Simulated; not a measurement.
# V_Al (−2) in a 64-atom cell of AlH3 (R-3c), part 2 of 2

Wanted: the geometry of V_Al at charge −2 in AlH3 (R-3c), and the states that it brings. We take a cell of 64 host atoms with 1 Al taken out.

Plane-wave PAW DFT, PBEsol; relaxation and single points of a defect supercell at fixed charge in a uniform background.

So far. Step 2 (Relaxation, PBEsol): Among the atoms that came to bonding distance: H43–H38 0.79 Å (from 2.42).

**3. Single point on the relaxed structure**

Level of this step: plane-wave PAW DFT, PBEsol; single point of a charged defect supercell on the structure relaxed with PBEsol.

The relaxed structure is kept and the sampling changed to a 2×2×2 shifted mesh. This run also reports how far each state near the gap is spread, and the spin density at the nuclei.

The sampling is now a 2×2×2 shifted mesh.

Input file qm2_M1.point/input.yaml:

```yaml
crystal:
  checkpoint: "../qm2_M1.relax_smeared.run"
  host: checkpoint
total_charge: -2
basis:
  ecutwfc: 420
  xc_grid: 2
hamiltonian:
  xc: pbesol
kpoints:
  mp_grid: { grid: [2, 2, 2], shift: [0.5, 0.5, 0.5] }
magnetization:
  spin_polarized: true
  initial_magnetization: 1
  spin_locking: { lock_magnetization: hard }
scf:
  occupations: { method: fermi_dirac, width: 0.01 }
  max_iter: 100
output:
  forces: true
  eigenvalues: true
  charged_corrections:
    epsilon: [4.97, 4.97, 5.17]
    static_epsilon: [11.61, 11.61, 14.44]
    defect_position: [0.5, 0.5, 0.5]
  eigenstates: { localisation: true }
  populations: true
  efg: {}
checkpoint:
  read: "../qm2_M1.relax_smeared.run"
  write: "../qm2_M1.point.run"
  compress: false
  write_wavefunctions: false
  write_every: 100000
```

Run with:

```bash
dft run input.yaml --threads 2 --pin off --max-ram 3768MiB --backend cpu --events-out ev --progress --plain --runs-dir out
```

Numbers of over 12 decimals in the logs are rounded to 6 here.

Output:

```text
[...]
crystal.checkpoint: the structure is that of <dir>, a `relax` run, at its step 30: its result, under pbesol at a charge of -2 e; 63 atoms read, 0 with a starting moment; crystal.structure_sha256 for this input is
[...]
Crystal: 63 atoms, lattice volume = 513.518 Å³
Basis set: ecut = 420 eV, 10017 PW (Γ), exchange–correlation on 128×128×128 points (8 copies of the dense FFT grid, shifted against one another)
Bands: 111, of which v1, the nominal top of the filled ones, is band 48 counted from 1 (47 counted from 0)
Symmetry: 1 space group operations
[...]
k-points: 4 of 8 (time reversal used)
[...]
Stability of the state it starts from, as read at its close in the collinear treatment: not read negative (Ritz values of 1 − χ₀K, real part plus size of imaginary part, from 0.98 to 1.2, by its mixing steps under no symmetry); [...]
Starting moments: Σ|m| = 1 μB on 63 of 63 sites; this step starts from the density that it was given
[...]
iter 1 solved again at ethr=4.83e-5 eV; its pass at ethr=3.10e-3 eV (dr2=4.59e-2 eV) is discarded
[...]
SCF iter   8: F=-8608.822927 eV  HF=-8608.822927 eV  |F-HF|=2.56e-10  |Δ(HF+E_count)|=   9.51e-9  Δρ=1.22e-7 (↑1.22e-7 ↓1.04e-7)  dr2=4.74e-10  dr2_m=8.05e-12  M=1.000 μB ∫|m|=1.024 μB  ethr=8.24e-12  ⟨swp⟩=2.5  Hψ=1343  notcnv=0
SCF 1 converged in 8 iterations: F = -8608.822927 eV  dr2 = 4.74e-10
[...]
SCF converged after 8 iterations
[...]
Magnetization: 1.0000 μB (48.0000 up, 47.0000 down)
Absolute magnetization: 1.0247 μB (∫|ρ↑−ρ↓|, with the PAW one-centre terms)
[...]
Per-site moments (μB) at R_I (Å): [(0.010859, 0.709977), (0.013940, 0.700426), (0.00300908, 0.709977), [... 60 left out ...]
Free energy (F): -8608.822927 eV
[...]
Internal energy: -8608.822917 eV  (E = F + TS)
E sigma→0 (E₀):  -8608.822922 eV
Entropy (-TS):   -0.000010 eV (-0.000 meV/atom)
Fermi energy:    4.412274 (↑ 4.626834, ↓ 3.018536) eV
[...]
--- Forces (eV/Å), atoms counted from 1 ---
  atom   1  Al    -0.02551265    -0.04387254    -0.04162992
  atom   2  Al    -0.02158689     0.00541969     0.02997092
  [... 6 atoms left out ...]
  atom   9  Al     0.02487213     0.07224034     0.08148537
  [... 3 atoms left out ...]
  atom  13  H     -0.05372596     0.04815094    -0.00487555
  [... 9 atoms left out ...]
  atom  23  H      0.08783878     0.01779069     0.04239575
  [... 1 atom left out ...]
  atom  25  Al     0.04655780     0.04097920    -0.04067851
  [... 2 atoms left out ...]
  atom  28  H      0.04763552     0.08562246    -0.05914218
  [... 9 atoms left out ...]
  atom  38  H     -0.07357541     0.02369462     0.01648606
  atom  39  H      0.07737558     0.02313933     0.04336454
  [... 3 atoms left out ...]
  atom  43  H     -0.03359445    -0.00121576    -0.05956517
  [... 4 atoms left out ...]
  atom  48  H      0.04044479     0.00208123    -0.01220636
  [... 7 atoms left out ...]
  atom  56  H      0.04855136    -0.11348439    -0.11591960
  [... 7 atoms left out ...]
  max |Σ_I F_I| component: 1.13e-5 eV/Å
--- PAW observables at the nuclei: V_zz in 10²¹ V/m², potentials from the cell's mean, atoms counted from 1 ---
  [... 16 lines on atoms farther from the defect left out ...]
  atom   9  Al V_zz =    -3.052693   η = 0.0951   by run symmetry: allowed
            electrostatic potential = -1224.143464 V   contact ρ = 10042.117787 e/Å³   contact ρ_s (e/Å³): all electrons +1.276157, valence +1.282028
  [... 6 lines on atoms farther from the defect left out ...]
  atom  13  H  V_zz =    +0.948839   η = 0.0334   by run symmetry: allowed
[...]
atom  23  H  V_zz =    +0.919971   η = 0.0273   by run symmetry: allowed
[...]
atom  25  Al V_zz =    -3.846285   η = 0.1828   by run symmetry: allowed
[...]
atom  28  H  V_zz =    +0.963489   η = 0.0483   by run symmetry: allowed
[...]
atom  38  H  V_zz =    +2.220105   η = 0.1331   by run symmetry: allowed
[...]
atom  39  H  V_zz =    +0.952975   η = 0.2869   by run symmetry: allowed
[...]
atom  43  H  V_zz =    +2.389889   η = 0.1708   by run symmetry: allowed
[...]
atom  48  H  V_zz =    +1.070252   η = 0.2350   by run symmetry: allowed
[...]
atom  56  H  V_zz =    +0.918465   η = 0.0067   by run symmetry: allowed
[...]
F Makov-Payne    = n/a  (the rows are of the electrons' constant alone; dft place-levels tells what screens the charge)
[...]
--- Band table (eV; the first three rows and the last of 8) ---
[...]
[... further k-points left out ...]
--- Löwdin populations: 63 sites ---
  site symbol       q [e]    m [muB]
     0     Al      2.4217     0.0613
     1     Al      2.4431     0.0778
  [... 6 atoms left out ...]
     8     Al      2.4910     0.0608
  [... 3 atoms left out ...]
    12      H      1.2428     0.0036
  [... 9 atoms left out ...]
    22      H      1.2079     0.0032
  [... 1 atom left out ...]
    24     Al      2.4912     0.0349
  [... 2 atoms left out ...]
    27      H      1.2233     0.0029
  [... 9 atoms left out ...]
    37      H      0.9018     0.0076
    38      H      1.1998    -0.0004
  [... 3 atoms left out ...]
    42      H      0.9688    -0.0002
  [... 4 atoms left out ...]
    47      H      1.1988    -0.0004
  [... 7 atoms left out ...]
    55      H      1.2185     0.0049
  [... 7 atoms left out ...]
  spilling = 0.009525 (of n_electrons = 95.000000)
```

Run time: 64 s. Hardware: 2 threads of Arm Neoverse V1, shared host; peak memory 1.2 GiB; 2.1 min of CPU time.

Under PBEsol at a 2×2×2 shifted mesh the largest force component on this structure is 0.23 eV/Å, so it isn't at rest in these settings.

From eigenstates.tsv, first k-point; energies on the run's zero. The participation number counts the atoms that a state is spread over, of 63; bands count from 0.

```tsv
spin	band	energy (eV)	occupation	participation	largest share on	share
down	41	0.782	1.00	29.5	H8	0.07
down	42	0.826	1.00	29.1	H62	0.08
down	43	0.889	1.00	35.7	H14	0.06
down	44	1.331	1.00	12.9	H13	0.21
down	45	1.455	1.00	10.1	H28	0.24
down	46	1.563	1.00	11.9	H56	0.19
down	47	4.283	0.00	45.2	Al2	0.05
down	48	4.803	0.00	55.7	Al33	0.04
down	49	4.814	0.00	57.8	Al50	0.03
down	50	5.045	0.00	52.7	Al1	0.04
down	51	5.443	0.00	46.8	Al33	0.06
up	42	0.804	1.00	29.6	H62	0.08
up	43	0.864	1.00	36.2	H14	0.06
up	44	1.310	1.00	12.7	H13	0.21
up	45	1.436	1.00	9.9	H28	0.24
up	46	1.543	1.00	11.8	H56	0.19
up	47	4.159	1.00	44.4	Al33	0.05
up	48	4.712	0.00	52.3	Al33	0.05
up	49	4.743	0.00	57.0	Al50	0.04
up	50	4.976	0.00	52.8	Al1	0.04
up	51	5.334	0.00	45.6	Al33	0.07
up	52	5.625	0.00	52.8	Al41	0.04
```

Valence electrons by atom (Löwdin), nearest atoms first, with the excess over far atoms of the same element, which can also hold differences between inequivalent host sites (the log counts sites from 0):

```tsv
atom	distance from the centre (Å)	electrons	excess
H38	1.36	0.902	-0.305
H43	1.71	0.969	-0.238
H13	1.73	1.243	0.036
H28	1.79	1.223	0.016
H23	1.86	1.208	0.001
H56	1.87	1.219	0.011
Al25	3.01	2.491	0.065
H48	3.04	1.199	-0.008
```

The atoms' spheres hold 0.26 of the 1 μB, none over 0.02 μB.

Contact couplings A = (2/3) μ0 ge μB gN μN ρs / (2S h), for each element's most abundant magnetic isotope:

```tsv
atom	isotope	distance from the centre (Å)	contact spin density (e/Å³)	A (MHz)
Al33	27Al	3.49	2.68	462.9
Al2	27Al	6.18	2.19	377.9
Al41	27Al	3.34	2.12	365.6
Al18	27Al	4.32	1.85	318.8
Al10	27Al	4.32	1.73	299.1
Al34	27Al	4.34	1.63	282.3
Al1	27Al	5.36	1.56	268.6
Al50	27Al	4.66	1.51	260.9
Al57	27Al	5.36	1.35	232.9
Al42	27Al	4.61	1.28	221.1
```

From the caveats of place-levels on the PBEsol run of this state at a 2×2×2 shifted mesh, each cut to its opening words:

- charge −2 (1 μB): how wide its charge is, is not read beside other atoms or cores, and a band state would take no correction
- charge −2 (1 μB): a band-filling correction moves a carrier to the host's band edge, which changes its energy by -1.123 eV
- charge −2 (1 μB): its alignment with the host at atomic sites is doubtful: the bonds of the host's hydrogens, which are not read, differ in the charged cell from the host's by [...]
- charge −2 (1 μB): the host's ions (past the first shell or, of a walk that freed a part, those that it held) aren't shown at rest: they stand up to 0.300 Å off their sites, 0.26 [...]
- charge −2 (1 μB): its sublattices stand up to 0.0568 Å off the host's, which by the two runs' forces adds about -0.01 eV to its energy against the host's, and moves the band [...]
- charge −2 (1 μB): its displacements don't fall off away from the defect: farther atoms stand 0.078 Å off the host's places
- charge −2 (1 μB): its moments are held at its close (magnetization.spin_locking), by a field of 0.130 eV a Bohr magneton, and its energy and levels are of the state that this [...]

**4. Outcome**

```
charge                                                                 : −2
total moment                                                           : 1.00 μB, locked in the input
energy gained in the first finished relaxation of this state as set up : 2.79 eV, from the randomly displaced start
largest displacement from the ideal sites                              : 2.18 Å
atoms nearest to the centre                                            : H 1.36, H 1.71, H 1.73, H 1.79, H 1.86, H 1.87 Å
states at the filling edge                                             : highest filled above lowest empty
```

What this shows: At charge −2 the cell relaxes by 2.79 eV from its start (a figure that depends in part on that start) in its first finished relaxation; after the last one (PBEsol) atoms stand up to 2.18 Å from the ideal sites. place-levels (PBEsol) holds charge −2 at 1 μB, and puts (−1/−2) at 2.33 eV (with band filling) and (−2/−3) at 3.88 eV (with band filling) above the valence top, with a gap of 2.33 eV. The energy fell by 2.793 eV from the randomly displaced start; against the sites as typed, H38 ends farthest off, by 2.18 Å, once the mean shift is taken out. Under PBEsol at a 2×2×2 shifted mesh, the highest filled level lies above the lowest empty one, over k-points or spin channels, under a smearing of 0.01 eV. Under PBEsol at a 2×2×2 shifted mesh, the place-levels run that reads this state adds a band-filling term of -1.12 eV, which it does where it finds carriers beyond a band edge of the host. Under PBEsol the spin or a carrier reads as spread out; as far as it is, those hyperfine couplings shrink as the cell grows and aren't those of a centre alone. Fixed occupations did not converge here, and a width of 0.01 eV did. What this leaves open: the images are only 8.7 Å apart; PBEsol makes the gap too small and tends to spread out bound carriers; force components of up to 0.23 eV/Å remain in a run at the final settings.

[Logs are printed without paths, hosts, clocks, repeated set-up lines and the standing remarks that a program may print on its own settings, such as how far it seeks lower states.]

[Hosts, paths, dates, database ids (printed as entryN), source tags and the programs' standing remarks are cut or masked in the printed files.]

[A defect's name tells the site on which it was built; relaxed atoms can leave that site.]

[For some hosts the program warned that the k-mesh of the response run may be too coarse for force constants and the static dielectric constant; such warnings are not shown here.]
